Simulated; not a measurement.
## H_i (antibonding, by C) in C (Fd-3m): charge-transition levels and formation energies

Wanted: the transition levels of a hydrogen interstitial in C (Fd-3m), from a cell of 128 host atoms with 1 H put in.

Main program and level: unnamed code; place-levels on PBEsol runs: charge-transition levels and formation energies with image-charge correction and potential alignment at the atomic sites; PAW set soft_1.

### Step 1. The structure

The cell holds 129 atoms: 128 C and 1 H. Its edges and angles: a = 9.750 Å, b = 9.750 Å, c = 9.750 Å, α = 60.0°, β = 60.0°, γ = 60.0°. It derives from C (space group Fd-3m). Nearest the centre at fractional (0.634, 0.455, 0.455): H129 at 0.00 Å, C85 at 1.07 Å, C84 at 1.52 Å, C78 at 1.52 Å, C86 at 1.52 Å, C109 at 1.68 Å, C115 at 1.68 Å, C117 at 1.68 Å.

Screening for the image-charge correction: ε∞ = 5.87, ε0 = 5.87, from a response run on this crystal (DFPT, PBEsol) at that run's own cell.

The relaxed host is scaled by −3.0 % along all axes; the dielectric constants are those of the unstrained host.

The cell's shortest repeat is 9.8 Å.

### Step 2. The runs of each charge state

Levels follow from differences of total energies between charge states, each relaxed by itself.

Each atom starts 0.05 Å or so off its site in a random direction: a symmetric start keeps its symmetry, and would miss off-centre moves and Jahn–Teller distortions. Forces are taken at one point at (¼, ¼, ¼). The cell holds 1 electron more than the neutral one, with a uniform background that keeps it neutral on the whole.

The sampling was tested on the host first: at the k-points planned (1x1x1 shifted 0.25 0.25 0.25) its energy lies 0.035 eV an atom from the dense-mesh value, so the final energies take a denser sampling.

One of the inputs; charge, spin and start change from state to state.

Input file qm1.relax/input.yaml:

```yaml
crystal:
  lattice:
    - [0.0, 6.89429801, 6.89429801]
    - [6.89429801, 0.0, 6.89429801]
    - [6.89429801, 6.89429801, 0.0]
  atoms:
    - { symbol: C, position: [0.0, 0.0, 0.0] }
    - { symbol: C, position: [0.0625, 0.0625, 0.0625] }
[... 51 atom lines left out ...]
    - { symbol: C, position: [0.3125, 0.5625, 0.5625] }
[... 21 atom lines left out ...]
    - { symbol: C, position: [0.5625, 0.3125, 0.3125] }
    - { symbol: C, position: [0.5, 0.25, 0.5] }
    - { symbol: C, position: [0.5625, 0.3125, 0.5625] }
    - { symbol: C, position: [0.5, 0.25, 0.75] }
    - { symbol: C, position: [0.5625, 0.3125, 0.8125] }
[... 2 atom lines left out ...]
    - { symbol: C, position: [0.5, 0.5, 0.25] }
    - { symbol: C, position: [0.5625, 0.5625, 0.3125] }
    - { symbol: C, position: [0.5, 0.5, 0.5] }
    - { symbol: C, position: [0.5625, 0.5625, 0.5625] }
    - { symbol: C, position: [0.5, 0.5, 0.75] }
[... 3 atom lines left out ...]
    - { symbol: C, position: [0.5, 0.75, 0.25] }
[... 1 atom line left out ...]
    - { symbol: C, position: [0.5, 0.75, 0.5] }
[... 14 atom lines left out ...]
    - { symbol: C, position: [0.8125, 0.3125, 0.3125] }
    - { symbol: C, position: [0.75, 0.25, 0.5] }
    - { symbol: C, position: [0.8125, 0.3125, 0.5625] }
[... 4 atom lines left out ...]
    - { symbol: C, position: [0.75, 0.5, 0.25] }
    - { symbol: C, position: [0.8125, 0.5625, 0.3125] }
    - { symbol: C, position: [0.75, 0.5, 0.5] }
[... 11 atom lines left out ...]
    - { symbol: H, position: [0.633796, 0.455401, 0.455401] }
  host:
    repeats: [4, 4, 4]
    atoms:
      - { symbol: C, position: [0.0, 0.0, 0.0] }
      - { symbol: C, position: [0.25, 0.25, 0.25] }
total_charge: -1
basis:
  ecutwfc: 420
  xc_grid: 2
hamiltonian:
  xc: pbesol
  pseudopotentials: { kind: paw, paw: { folder: soft_1 }, xc_functional: pbe }
kpoints:
  mp_grid: { grid: [1, 1, 1], shift: [0.25, 0.25, 0.25] }
scf:
  occupations: { method: fixed }
  max_iter: 80
output:
  forces: true
  charged_corrections:
    epsilon: 5.87
    static_epsilon: 5.87
    defect_position: [0.633796, 0.455401, 0.455401]
relax:
  f_tol: 0.02
  max_steps: 80
  random_displacement: { amplitude: 0.05, seed: 3147 }
checkpoint:
  write: "../qm1.relax.run"
  compress: false
  write_wavefunctions: true
  write_every: 100000
```

Launch:

```bash
> dft run input.yaml --threads 4 --pin off --max-ram 7536MiB --backend cpu --events-out ev --progress --plain --runs-dir out
```

The relaxed structure is kept and the sampling changed to a 2×2×2 shifted mesh.

The run of this state that the levels use, under PBEsol:

Input file qm1.point/input.yaml:

```yaml
crystal:
  checkpoint: "../qm1.relax.run"
  host: checkpoint
total_charge: -1
basis:
  ecutwfc: 420
  xc_grid: 2
hamiltonian:
  xc: pbesol
  pseudopotentials: { kind: paw, paw: { folder: soft_1 }, xc_functional: pbe }
kpoints:
  mp_grid: { grid: [2, 2, 2], shift: [0.5, 0.5, 0.5] }
scf:
  occupations: { method: fermi_dirac, width: 0.01 }
  max_iter: 80
output:
  forces: true
  eigenvalues: true
  charged_corrections:
    epsilon: 5.87
    static_epsilon: 5.87
    defect_position: [0.633796, 0.455401, 0.455401]
  eigenstates: { localisation: true }
  populations: true
  band_densities: [{ bands: [v1, v1] }, { bands: [c1, c1] }]
  write_density: true
  write_potential: true
  volumetric_format: npy
checkpoint:
  read: "../qm1.relax.run"
  write: "../qm1.point.run"
  compress: false
  write_wavefunctions: false
  write_every: 100000
```

Relaxations under PBEsol at one point at (¼, ¼, ¼); times on 4 threads of Arm Neoverse V1, shared host:

```tsv
charge	moment (μB)	occupations	outcome	steps	largest displacement against the far atoms (Å)	time
−1	0	fixed	converged	10	0.42	2 min
0	1	fixed	converged	8	0.43	3.4 min
+1	0	fixed	converged	9	0.63	1.9 min
```

Single points under PBEsol at a 2×2×2 shifted mesh; times on 4 threads of Arm Neoverse V1, shared host:

```tsv
charge	moment (μB)	occupations	outcome	time
−1	0	fermi-dirac	converged	2 min
0	1	fermi-dirac	converged	3.8 min
+1	0	fermi-dirac	converged	2 min
```

Distances (Å) from H129 to the nearest atoms after relaxation with PBEsol:

```tsv
charge	moment (μB)	1.	2.	3.	4.	5.	6.
−1	0	C 1.46	C 1.46	C 1.46	C 1.48	C 1.74	C 1.74
0	1	C 1.50	C 1.50	C 1.50	C 1.51	C 1.74	C 1.75
+1	0	C 1.22	C 1.22	C 1.51	C 1.52	C 1.75	C 1.75
```

### Step 3. Levels against the band edges, PBEsol

A charged cell interacts with its images and the background, and its potential has another zero than the host's. place-levels removes the first by a point-charge model, screened by the static dielectric constant since the ions have relaxed around the charge, and the second by comparing potentials at atoms far from the defect.

The host is a run of the defect-free crystal in the same cutoffs, grids and k-points, so that basis and sampling errors cancel in part in the differences. The host is run in a cell of 2 atoms on a matching mesh. Its band edges are searched through the zone by a band path, so the gap is smaller than, or equal to, that on the mesh. Chemical potentials are energies per atom of H (H2 molecule), run with the same functional and cutoff.

Input file levels.point.yaml:

```yaml
host:
  run: host.point.run
states: [qm1.point.run, q0_M1.point.run, qp1.point.run]
geometry_from:
  qm1.point.run: qm1.relax.run
  q0_M1.point.run: q0_M1.relax.run
  qp1.point.run: qp1.relax.run
  host.point.run: host.relax.run
chemical_potentials:
  H:
    energy: -15.609228
    dataset: "<sha256 of the dataset>"
epsilon: 5.87
static_epsilon: 5.87
vertical:
  - { from: qm1.point.run, to: qm1.point_neutral.run }
  - { from: qp1.point.run, to: qp1.point_neutral.run }
```

Launch:

```bash
> dft place-levels levels.point.yaml -- --threads 4 --pin off --max-ram 7536MiB
```

Numbers of over 12 decimals in the logs are rounded to 6 here.

The program printed:

```text
[... repeated set-up lines and file paths are left out, and long positions are rounded to six places ...]
(+1/0) 2.046 eV above the valence edge, 2.168 eV under the conduction edge
(0/-1) 3.746 eV above the valence edge, 0.467 eV under the conduction edge
formation energy of charge +1: +4.633 eV with the Fermi level at the valence edge
formation energy of charge 0: +6.679 eV with the Fermi level at the valence edge
formation energy of charge -1: +10.425 eV with the Fermi level at the valence edge
vertical -1 to 0: no energy, since no alignment is typed
  the change from vertical[0].from (qm1.point.run) to vertical[0].to (qm1.point_neutral.run): by its potential at epsilon 5.87 it stands at 0.711 0.461 0.462, with an rms radius of about 2.3 Å (1.3 1.3 1.3 Å across the planes of the cell's vectors); [...]
vertical +1 to 0: no energy, since no alignment is typed
  the change from vertical[1].from (qp1.point.run) to vertical[1].to (qp1.point_neutral.run): by its potential at epsilon 5.87 it stands at 0.590 0.531 0.474, with an rms radius of about 2.3 Å (1.5 0.8 1.5 Å across the planes of the cell's vectors); [...]
  edges by pbesol, gap 4.214 eV; the host is sampled to repeats of 19.50 Å
  the defect's cells are sampled to repeats of 19.50 Å, like sampling
  charge +1: -31591.0198 eV with its correction of +0.424 eV, at epsilon 5.87, aligned at sites: +0.0158 eV, mean over 38 atomic sites at or beyond 4.88 Å from the defect at [0.6338, 0.4554, 0.4554], with +0.000599 for the charge's moments and without [...]
  charge 0: +0.000 eV for its dipole among its images, +0.000 omitted
  charge -1: -31554.6680 eV with its correction of +0.332 eV, at epsilon 5.87, aligned at sites: +0.0760 eV, mean over 38 atomic sites at or beyond 4.88 Å from the defect at [0.6338, 0.4554, 0.4554], with +0.000000 for the charge's moments and without [...]
  of states[2] (qp1.point.run): it parts from the run at its places by a charge that spreads by about 1.5 Å along one vector (1.4 Å or more is wide), by its potential at epsilon 5.87, taken for that of held ions (one typed too small widens it), where the cell [...]
  of vertical[1].from (qp1.point.run): it parts from the run at its places by a charge that spreads by about 1.5 Å along one vector (1.4 Å or more is wide), by its potential at epsilon 5.87, taken for that of held ions (one typed too small widens it), where [...]
```

Run time: 0.58 s. Hardware: 4 threads of Arm Neoverse V1, shared host.

Levels between the charges placed, in eV above the valence top:

```tsv
	gap (eV)	(+1/0)	(0/−1)
PBEsol	4.21	2.05	3.75
```

Corrections by state:

```tsv
charge	moment (μB)	image terms and alignment (eV)	band filling (eV)	ε used	over the lowest of its charge, as the program ranks them, band filling apart (eV)
+1	0.0	0.424	-	5.87	0.000
0	1.0	0.000	-	-	0.000
−1	0.0	0.332	-	5.87	0.000
```

The charged structures listed were also run neutral, and place-levels reads from each pair, by the potential or the spins, how wide the charge is by which they differ; that can be the carrier of either run.

```tsv
charge	rms radius (Å)	spread where it is widest against the cell (Å)	wide from (Å)	reading
+1	2.3	1.50	1.38	wide
−1	2.3	1.34	1.38	narrow
```

The neutral runs of these pairs need not share the spin of the lowest neutral state, and very wide values only mean spread over the cell.

From the program's caveats on the states, each cut to its opening words:

- charge +1: it parts from the run at its places by a charge that spreads by about 1.5 Å along one vector (1.4 Å or more is wide), by its potential at epsilon 5.87, taken [...]

Chemical potentials of the elements' reference phases, run alike. Formation energies (elemental references), with the Fermi level at the valence top and at the conduction bottom (gap 4.21 eV):

```tsv
charge	at valence top (eV)	at conduction bottom (eV)	correction included (eV)
+1	4.63	8.85	0.42
0	6.68	6.68	0.00
−1	10.43	6.21	0.33
```

```csv
Fermi level (eV),lowest formation energy (eV)
0.00,4.63
0.38,5.02
0.77,5.40
1.15,5.78
1.53,6.16
1.91,6.55
2.30,6.68
2.68,6.68
3.07,6.68
3.45,6.68
3.83,6.59
4.21,6.21
```

### Step 4. The same at the relaxations' own k-points

The relaxations' own energies give the levels at their sampling, for comparison.

Input file levels.relax_mesh.yaml:

```yaml
host:
  run: host.relax.run
states: [qm1.relax.run, q0_M1.relax.run, qp1.relax.run]
chemical_potentials:
  H:
    energy: -15.609228
    dataset: "<sha256 of the dataset>"
```

Launch:

```bash
> dft place-levels levels.relax_mesh.yaml -- --threads 4 --pin off --max-ram 7536MiB
```

The program printed:

```text
(+1/0) 1.905 eV above the valence edge, 2.299 eV under the conduction edge
(0/-1) 3.486 eV above the valence edge, 0.718 eV under the conduction edge
formation energy of charge +1: +4.665 eV with the Fermi level at the valence edge
formation energy of charge 0: +6.570 eV with the Fermi level at the valence edge
formation energy of charge -1: +10.056 eV with the Fermi level at the valence edge
  edges by pbesol, gap 4.204 eV; the host is sampled to repeats of 9.75 Å
[... the lines on each state left out ...]
```

The job ended after 0.18 s (4 threads).

Levels between neighbouring charges, in eV above the valence top:

```tsv
	gap (eV)	(+1/0)	(0/−1)
one point at (¼, ¼, ¼)	4.20	1.90	3.49
a 2×2×2 shifted mesh	4.21	2.05	3.75
```

Going from one point at (¼, ¼, ¼) to a 2×2×2 shifted mesh moves the levels that carry no band-filling term by up to 0.26 eV and formation energies against the elements by up to 0.37 eV.

### Step 5. Outcome

| Item | Value |
| --- | --- |
| gap of the host | 4.21 eV (PBEsol) |
| level (plus 1/0) | 2.05 eV above the valence top |
| level (0/minus 1) | 3.75 eV above the valence top |
| lowest of the charges placed, just above the valence top (0.02 eV) | +1 |
| lowest of the charges placed, just below the conduction bottom (0.02 eV) | −1 |
| lowest formation energy at mid-gap of the charges run, elemental references | 6.68 eV |

In words: Of the charges placed (−1, 0 and +1), the lowest changes at 2.05 eV (+1/0) and 3.75 eV (0/−1) above the valence top, in a gap of 4.21 eV. Charges above +1 and below −1 were not placed, so these runs say nothing of levels that involve them. States placed: +1 at 0 μB; 0 at 1 μB; −1 at 0 μB. Other spin states or structures, where not listed, weren't placed. H is taken at its element; compounds, which aren't counted here, bound the chemical potentials and would shift these formation energies. Going from one point at (¼, ¼, ¼) to a 2×2×2 shifted mesh moves the levels that carry no band-filling term by up to 0.26 eV and formation energies against the elements by up to 0.37 eV. Keep in mind: PBEsol makes the gap too small and tends to spread out bound carriers; force components of up to 0.26 eV/Å remain in a run at the final settings.

[Logs are printed without paths, hosts, clocks, repeated set-up lines and the standing remarks that a program may print on its own settings, such as how far it seeks lower states.]

[Hosts, paths, dates, database ids (printed as entryN), source tags and the programs' standing remarks are cut or masked in the printed files.]

[Where a table of states has a column of steps, it counts the stored structures, which are thinned; the runs took as many ionic steps or more.]

[A defect's name tells the site on which it was built; relaxed atoms can leave that site.]

[For some hosts the program warned that the k-mesh of the response run may be too coarse for force constants and the static dielectric constant; such warnings are not shown here.]
